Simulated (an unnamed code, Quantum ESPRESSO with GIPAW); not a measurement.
**17O and 91Zr NMR of ZrO2, calculated**

The task is to compute the NMR parameters of ZrO2 site by site.

Program: Quantum ESPRESSO with GIPAW 8.0dev (patched build). Level of theory: DFT, PBEsol, plane-wave PAW (pslibrary 1.0.0 recipes), scalar-relativistic, GIPAW; a patched development version of the program. Results are calculated unless marked as measured.

## Step 1: The starting structure

It takes space group P2_1/c (No. 14, monoclinic). The conventional cell has a = 5.149 Å, b = 5.202 Å, c = 5.323 Å, α = 90.00°, β = 99.16°, γ = 90.00°. Nearest to Zr lie 7 O at 2.05 to 2.26 Å. Nearest to O lie 3 Zr at 2.05 to 2.16 Å. O has 4 Zr at 2.15 to 2.26 Å nearest. Farther neighbours and most contacts between anions are not listed.

The cell is an entry of the Crystallography Open Database; it need not be the form that is stable at ambient conditions.

This structure had its atoms relaxed beforehand (DFT, PBEsol, plane-wave PAW (pslibrary 1.0.0 recipes), Quantum ESPRESSO with GIPAW), starting from the database entry, since shieldings follow bond lengths closely.

## Step 2: Self-consistent run

GIPAW is a response on top of the ground state, so the wavefunctions come first. Their errors pass straight into the induced current, hence the tight threshold. No empty states are asked for: the response is solved without them. The mesh has a spacing of 0.31 Å⁻¹ at most. The PAW files were made with ld1.x from the pslibrary 1.0.0 recipes, with GIPAW reconstruction switched on.

Input file scf.in:

```
&control
  calculation = 'scf'
  prefix = 'x'
  outdir = './tmp/'
  pseudo_dir = './'
/
&system
  ibrav = 0
  nat = 12
  ntyp = 2
  ecutwfc = 55
  ecutrho = 330
  nbnd = 48
/
&electrons
  conv_thr = 1.0d-10
  mixing_beta = 0.7
  electron_maxstep = 100
/
ATOMIC_SPECIES
  Zr 91.224 Zr.pbesol-spn-kjpaw_psl.1.0.0-gipaw.UPF
  O 15.999 O.pbesol-n-kjpaw_psl.1.0.0-gipaw.UPF
CELL_PARAMETERS angstrom
  5.14870000 0.00000000 0.00000000
  0.00000000 5.20230000 0.00000000
  -0.84776180 0.00000000 5.25515875
ATOMIC_POSITIONS crystal
  Zr 0.27656744 0.45722656 0.70977616
  Zr 0.72343256 0.95722656 0.79022384
  Zr 0.72343256 0.54277344 0.29022384
  Zr 0.27656744 0.04277344 0.20977616
  O 0.06833765 0.16813907 0.84585812
  O 0.93166235 0.66813907 0.65414188
  O 0.93166235 0.83186093 0.15414188
  O 0.06833765 0.33186093 0.34585812
  O 0.44970863 0.74251859 0.97855731
  O 0.55029137 0.24251859 0.52144269
  O 0.55029137 0.25748141 0.02144269
  O 0.44970863 0.75748141 0.47855731
K_POINTS automatic
  4 4 4 1 1 1
```

Launch:

```console
$ mpirun -np 4 pw.x -nk 4 -in scf.in > scf.out
```

The log of the run:

```text
using ibrav=0 with symmetry is DISCOURAGED, use correct ibrav instead

     bravais-lattice index     =            0
     lattice parameter (alat)  =       9.7296  a.u.
     unit-cell volume          =     949.8946 (a.u.)^3
     number of atoms/cell      =           12
     number of atomic types    =            2
     number of electrons       =        96.00
     number of Kohn-Sham states=           48
     kinetic-energy cutoff     =      55.0000  Ry
     charge density cutoff     =     330.0000  Ry
     scf convergence threshold =      1.0E-10
     mixing beta               =       0.7000
     number of iterations used =            8  plain     mixing
     Exchange-correlation= SLA-PW-PSX-PSC
                           (   1   4  10   8   0   0   0)
[...]
Zr               12.00    91.22400     Zr( 1.00)
     O                 6.00    15.99900     O ( 1.00)

      4 Sym. Ops., with inversion, found ( 2 have fractional translation)
[...]
number of k points=    16
[...]
Dense  grid:    96095 G-vectors     FFT dimensions: (  60,  60,  60)

     Smooth grid:    52381 G-vectors     FFT dimensions: (  45,  48,  48)

     Check: negative core charge=   -0.000005

     Initial potential from superposition of free atoms

     starting charge      95.9921, renormalised to      96.0000
     Starting wfcs are   84 randomized atomic wfcs

     Self-consistent Calculation

     iteration #  1     ecut=    55.00 Ry     beta= 0.70
     Davidson diagonalization with overlap
     ethr =  1.00E-02,  avg # of iterations =  1.0

     total energy              =   -1541.18590554 Ry
     estimated scf accuracy    <       4.27557962 Ry

     iteration #  2     ecut=    55.00 Ry     beta= 0.70
     Davidson diagonalization with overlap
     ethr =  4.45E-03,  avg # of iterations =  6.6

     total energy              =   -1542.93365657 Ry
     estimated scf accuracy    <       5.16600982 Ry

     iteration #  3     ecut=    55.00 Ry     beta= 0.70
     Davidson diagonalization with overlap
     ethr =  4.45E-03,  avg # of iterations =  2.0

     total energy              =   -1542.67146659 Ry
     estimated scf accuracy    <       1.06851864 Ry

[...]
total energy              =   -1543.61506088 Ry
[...]
iteration # 36     ecut=    55.00 Ry     beta= 0.70
     Davidson diagonalization with overlap
     ethr =  2.27E-12,  avg # of iterations =  7.1

     total energy              =   -1543.61506088 Ry
     estimated scf accuracy    <          3.1E-10 Ry

     iteration # 37     ecut=    55.00 Ry     beta= 0.70
     Davidson diagonalization with overlap
     ethr =  3.23E-13,  avg # of iterations =  7.2

     End of self-consistent calculation
     [one-electron energies left out]

!    total energy              =   -1543.61506088 Ry
     total all-electron energy =    -29976.289103 Ry
     estimated scf accuracy    <          5.1E-11 Ry

     The total energy is the sum of the following terms:
     one-electron contribution =    -120.94680478 Ry
     hartree contribution      =     122.71359002 Ry
     xc contribution           =    -130.95630971 Ry
     ewald contribution        =    -516.95404265 Ry
     one-center paw contrib.   =    -897.47149376 Ry

     convergence has been achieved in  37 iterations
[...]
JOB DONE.
```

Wall time 2.8 min (4 MPI ranks of Arm Neoverse V1, shared host); peak memory 0.87 GiB.

It converged in 37 cycles to an estimated accuracy of 5e-11 Ry, on 16 irreducible k-points.

## Step 3: Shieldings

The job finds the current that a weak uniform field induces (applied as a long wave, q_gipaw) and the field that this current makes at each nucleus. On atoms with p or d valence electrons much of the paramagnetic part arises close to the nucleus, where the PAW partial waves rebuild the true states. pawproj makes the reconstruction use the PAW data sets' own projectors.

Input file nmr.in:

```
&inputgipaw
  job = 'nmr'
  prefix = 'x'
  tmp_dir = './tmp/'
  restart_mode = 'from_scratch'
  verbosity = 'low'
  q_gipaw = 0.01
  spline_ps = .true.
  conv_threshold = 1.0d-11
  use_nmr_macroscopic_shape = .false.
  pawproj(1) = .true.
  pawproj(2) = .true.
/
```

Launch:

```console
$ mpirun -np 4 gipaw.x -in nmr.in > nmr.out
```

The log of the run:

```text
[banner, memory and clock lines left out]
[a note of our patched build left out]

     Parallelizing q-star over 1 images

     IMPORTANT: XC functional enforced from input :
     Exchange-correlation= PBESOL
                           (   1   4  10   8   0   0   0)
     Any further DFT definition will be discarded
     Please, verify this is what you really want

     Check: negative core charge=   -0.000005
[...]
projs nearly linearly dependent: l=0  n1,n2= 1, 2  s=  0.99376748
[...]
alpha_pv=     94.6047 eV

     spline_ps is .false., expect some extrapolation errors

     q-space interpolation up to    66.00 Rydberg

     GIPAW job: nmr
     NMR macroscopic correction: no
[...]
Computing the magnetic susceptibility     isolve=0    ethr=  0.1000E-10
     Starting from scratch
     k-point #    1 of    16      pool #  1    cpu time:       1.3
[...]
End of magnetic susceptibility calculation

     f-sum rule (1st term):
           -99.2463          0.0000          0.0092
             0.0000        -99.2412          0.0000
             0.0090          0.0000        -99.2449

     f-sum rule (2nd term):
            -1.3472          0.0000         -0.0095
             0.0000         -1.3514          0.0000
            -0.0094          0.0000         -1.3490

     f-sum rule (should be  -100.5895):
          -100.5935          0.0000         -0.0003
             0.0000       -100.5926          0.0000
            -0.0003          0.0000       -100.5940

[... susceptibilities left out ...]
     Contributions to the NMR chemical shifts: -------------------------------

     Macroscopic shape contribution in ppm:                    0.00
             0.0000          0.0000          0.0000
             0.0000          0.0000          0.0000
             0.0000          0.0000          0.0000

     Core contribution in ppm:

     Atom  1  Zr  pos: (  0.159699  0.461986  0.724452)  core sigma:        3666.73
     Atom  2  Zr  pos: (  0.593318  0.967192  0.806563)  core sigma:        3666.73
     Atom  3  Zr  pos: (  0.675646  0.548424  0.296225)  core sigma:        3666.73
     Atom  4  Zr  pos: (  0.242027  0.043219  0.214114)  core sigma:        3666.73
     Atom  5  O   pos: ( -0.070938  0.169889  0.863348)  core sigma:         270.50
     Atom  6  O   pos: (  0.823954  0.675095  0.667667)  core sigma:         270.50
     Atom  7  O   pos: (  0.906282  0.840521  0.157329)  core sigma:         270.50
     Atom  8  O   pos: (  0.011390  0.335316  0.353009)  core sigma:         270.50
     Atom  9  O   pos: (  0.288584  0.750249  0.998791)  core sigma:         270.50
     Atom 10  O   pos: (  0.464433  0.245043  0.532224)  core sigma:         270.50
     Atom 11  O   pos: (  0.546761  0.260162  0.021886)  core sigma:         270.50
     Atom 12  O   pos: (  0.370912  0.765367  0.488452)  core sigma:         270.50

     Bare contribution in ppm:

     Atom  1  Zr  pos: (  0.159699  0.461986  0.724452)  bare sigma:         -28.90
[...]
Atom  2  Zr  pos: (  0.593318  0.967192  0.806563)  bare sigma:         -28.90
[...]
Atom  3  Zr  pos: (  0.675646  0.548424  0.296225)  bare sigma:         -28.90
[...]
Atom  4  Zr  pos: (  0.242027  0.043219  0.214114)  bare sigma:         -28.90
[...]
Atom  5  O   pos: ( -0.070938  0.169889  0.863348)  bare sigma:         -63.53
[...]
Atom  6  O   pos: (  0.823954  0.675095  0.667667)  bare sigma:         -63.53
[...]
Atom  7  O   pos: (  0.906282  0.840521  0.157329)  bare sigma:         -63.53
[...]
Atom  8  O   pos: (  0.011390  0.335316  0.353009)  bare sigma:         -63.53
[...]
Atom  9  O   pos: (  0.288584  0.750249  0.998791)  bare sigma:         -41.35
[...]
Atom 10  O   pos: (  0.464433  0.245043  0.532224)  bare sigma:         -41.35
[...]
Atom 11  O   pos: (  0.546761  0.260162  0.021886)  bare sigma:         -41.35
[...]
Atom 12  O   pos: (  0.370912  0.765367  0.488452)  bare sigma:         -41.35
[...]
Diamagnetic contribution in ppm:

     Atom  1  Zr  pos: (  0.159699  0.461986  0.724452)  dia sigma:         -27.36
[...]
Atom  2  Zr  pos: (  0.593318  0.967192  0.806563)  dia sigma:         -27.36
[...]
Atom  3  Zr  pos: (  0.675646  0.548424  0.296225)  dia sigma:         -27.36
[...]
Atom  4  Zr  pos: (  0.242027  0.043219  0.214114)  dia sigma:         -27.36
[...]
Atom  5  O   pos: ( -0.070938  0.169889  0.863348)  dia sigma:          17.64
[...]
Atom  6  O   pos: (  0.823954  0.675095  0.667667)  dia sigma:          17.64
[...]
Atom  7  O   pos: (  0.906282  0.840521  0.157329)  dia sigma:          17.64
[...]
Atom  8  O   pos: (  0.011390  0.335316  0.353009)  dia sigma:          17.64
[...]
Atom  9  O   pos: (  0.288584  0.750249  0.998791)  dia sigma:          17.63
[...]
Atom 11  O   pos: (  0.546761  0.260162  0.021886)  dia sigma:          17.63
[...]
Atom 12  O   pos: (  0.370912  0.765367  0.488452)  dia sigma:          17.63
[...]
Paramagnetic contribution in ppm:

     Atom  1  Zr  pos: (  0.159699  0.461986  0.724452)  para sigma:       -2946.88
[...]
Atom  2  Zr  pos: (  0.593318  0.967192  0.806563)  para sigma:       -2946.88
[...]
Atom  3  Zr  pos: (  0.675646  0.548424  0.296225)  para sigma:       -2946.88
[...]
Atom  4  Zr  pos: (  0.242027  0.043219  0.214114)  para sigma:       -2946.88
[...]
Atom  5  O   pos: ( -0.070938  0.169889  0.863348)  para sigma:        -214.60
[...]
Atom  6  O   pos: (  0.823954  0.675095  0.667667)  para sigma:        -214.60
[...]
Atom  7  O   pos: (  0.906282  0.840521  0.157329)  para sigma:        -214.60
[...]
Atom  8  O   pos: (  0.011390  0.335316  0.353009)  para sigma:        -214.60
[...]
Atom  9  O   pos: (  0.288584  0.750249  0.998791)  para sigma:        -160.91
[...]
Atom 10  O   pos: (  0.464433  0.245043  0.532224)  para sigma:        -160.91
[...]
Atom 11  O   pos: (  0.546761  0.260162  0.021886)  para sigma:        -160.91
[...]
Atom 12  O   pos: (  0.370912  0.765367  0.488452)  para sigma:        -160.91
[...]
Paramagnetic US occ-occ contribution in ppm:

     Atom  1  Zr  pos: (  0.159699  0.461986  0.724452)  para_oo sigma:         -10.51
[...]
Atom  2  Zr  pos: (  0.593318  0.967192  0.806563)  para_oo sigma:         -10.51
[...]
Atom  3  Zr  pos: (  0.675646  0.548424  0.296225)  para_oo sigma:         -10.51
[...]
Atom  4  Zr  pos: (  0.242027  0.043219  0.214114)  para_oo sigma:         -10.51
[...]
Atom  5  O   pos: ( -0.070938  0.169889  0.863348)  para_oo sigma:           0.86
[...]
Atom  6  O   pos: (  0.823954  0.675095  0.667667)  para_oo sigma:           0.86
[...]
Atom  7  O   pos: (  0.906282  0.840521  0.157329)  para_oo sigma:           0.86
[...]
Atom  8  O   pos: (  0.011390  0.335316  0.353009)  para_oo sigma:           0.86
[...]
Atom  9  O   pos: (  0.288584  0.750249  0.998791)  para_oo sigma:           0.71
[...]
Atom 10  O   pos: (  0.464433  0.245043  0.532224)  para_oo sigma:           0.71
[...]
Atom 11  O   pos: (  0.546761  0.260162  0.021886)  para_oo sigma:           0.71
[...]
Atom 12  O   pos: (  0.370912  0.765367  0.488452)  para_oo sigma:           0.71
[...]
Paramagnetic US L_R Q_R contribution in ppm:

     Atom  1  Zr  pos: (  0.159699  0.461986  0.724452)  para_lq sigma:        1020.44
[...]
Atom  2  Zr  pos: (  0.593318  0.967192  0.806563)  para_lq sigma:        1020.44
[...]
Atom  3  Zr  pos: (  0.675646  0.548424  0.296225)  para_lq sigma:        1020.44
[...]
Atom  4  Zr  pos: (  0.242027  0.043219  0.214114)  para_lq sigma:        1020.44
[...]
Atom  5  O   pos: ( -0.070938  0.169889  0.863348)  para_lq sigma:        -212.38
[...]
Atom  6  O   pos: (  0.823954  0.675095  0.667667)  para_lq sigma:        -212.38
[...]
Atom  7  O   pos: (  0.906282  0.840521  0.157329)  para_lq sigma:        -212.38
[...]
Atom  8  O   pos: (  0.011390  0.335316  0.353009)  para_lq sigma:        -212.38
[...]
Atom  9  O   pos: (  0.288584  0.750249  0.998791)  para_lq sigma:        -213.00
[...]
Atom 10  O   pos: (  0.464433  0.245043  0.532224)  para_lq sigma:        -213.00
[...]
Atom 11  O   pos: (  0.546761  0.260162  0.021886)  para_lq sigma:        -213.00
[...]
Atom 12  O   pos: (  0.370912  0.765367  0.488452)  para_lq sigma:        -213.00
[...]
Total NMR chemical shifts in ppm: ---------------------------------------
     (adopting the Simpson convention for anisotropy and asymmetry)-----------

     Atom  1  Zr  pos: (  0.159699  0.461986  0.724452)  Total sigma:        1673.52
          1704.1430        112.2590       -105.9368
            87.0608       1731.9617          0.2076
           -98.4124          9.0846       1584.4493

     Zr      1    anisotropy:    244.91    eta:    0.9909
[...]
Atom  2  Zr  pos: (  0.593318  0.967192  0.806563)  Total sigma:        1673.52
[... its tensor is left out ...]
     Atom  3  Zr  pos: (  0.675646  0.548424  0.296225)  Total sigma:        1673.52
[... its tensor is left out ...]
     Atom  4  Zr  pos: (  0.242027  0.043219  0.214114)  Total sigma:        1673.52
[... its tensor is left out ...]
     Atom  5  O   pos: ( -0.070938  0.169889  0.863348)  Total sigma:        -201.50
          -207.2485         70.1210        -74.6132
            95.0018       -134.2873         70.8396
           -90.0125         39.9147       -262.9646

     O       5    anisotropy:   -239.55    eta:    0.5155
[...]
Atom  6  O   pos: (  0.823954  0.675095  0.667667)  Total sigma:        -201.50
[... its tensor is left out ...]
     Atom  7  O   pos: (  0.906282  0.840521  0.157329)  Total sigma:        -201.50
[... its tensor is left out ...]
     Atom  8  O   pos: (  0.011390  0.335316  0.353009)  Total sigma:        -201.50
[... its tensor is left out ...]
     Atom  9  O   pos: (  0.288584  0.750249  0.998791)  Total sigma:        -126.43
           -82.1754        -19.6138        -66.5223
             1.4511       -137.8693         39.5989
           -38.3367         72.3840       -159.2324

     O       9    anisotropy:   -133.64    eta:    0.8967
[...]
Atom 10  O   pos: (  0.464433  0.245043  0.532224)  Total sigma:        -126.43
[... its tensor is left out ...]
     Atom 11  O   pos: (  0.546761  0.260162  0.021886)  Total sigma:        -126.43
[... its tensor is left out ...]
     Atom 12  O   pos: (  0.370912  0.765367  0.488452)  Total sigma:        -126.43
[... its tensor is left out ...]
```

It took 21 min on 4 MPI ranks; peak memory 0.48 GiB.

The f-sum rule is met to 0.0045 of 100.6 (0.004 %). Converged shieldings require that this miss be small, but a small miss does not prove them.

From the symmetric part of each tensor, with principal values σ11 ≤ σ22 ≤ σ33: σ_iso is their mean, the span is σ33 − σ11 and the skew 3(σ_iso − σ22)/span. (gipaw.x prints an anisotropy in another convention.)

```tsv
site	atom no.	atoms in cell	σ_iso (ppm)	span (ppm)	skew
Zr	1	4	1674	326	0.01
O(1)	5	4	-201.5	280.7	-0.41
O(2)	9	4	-126.4	173.6	-0.08
```

The macroscopic shape term is switched off. For a spherical sample the valence susceptibility of this run would add about 4 ppm to every site, a rough estimate, since the susceptibility converges slowly and lacks part of the PAW terms. Differences within the crystal don't depend on it, but shieldings of different compounds can't be compared to better than a few ppm without it.

In this run the largest span among the lighter atoms is that of O(1) (site symmetry 1), with principal values -361.2, -162.8 and -80.5 ppm.

How the isotropic values are made up (ppm). The core part is that of the free atom's core; bare is the current of the smooth valence states; the last two are what the PAW spheres add to the diamagnetic and the paramagnetic current:

```tsv
site	core	bare	reconstruction, dia	reconstruction, para
Zr	3666.7	-28.9	-27.4	-1936.9
O(1)	270.5	-63.5	17.6	-426.1
O(2)	270.5	-41.3	17.6	-373.2
```

[end of part 1 of 2]

[Banner, clock, file and message-heading lines were taken out of the pw.x and gipaw.x logs.]

[Logs are printed without paths, hosts, clocks, repeated set-up lines and the standing remarks that a program may print on its own settings, such as how far it seeks lower states.]

[Hosts, paths, dates, database ids (printed as entryN), source tags and the programs' standing remarks are cut or masked in the printed files.]

[Where no reference line passes its bar on scatter, no shift is given, so a measured shift of this compound may stand uncompared.]
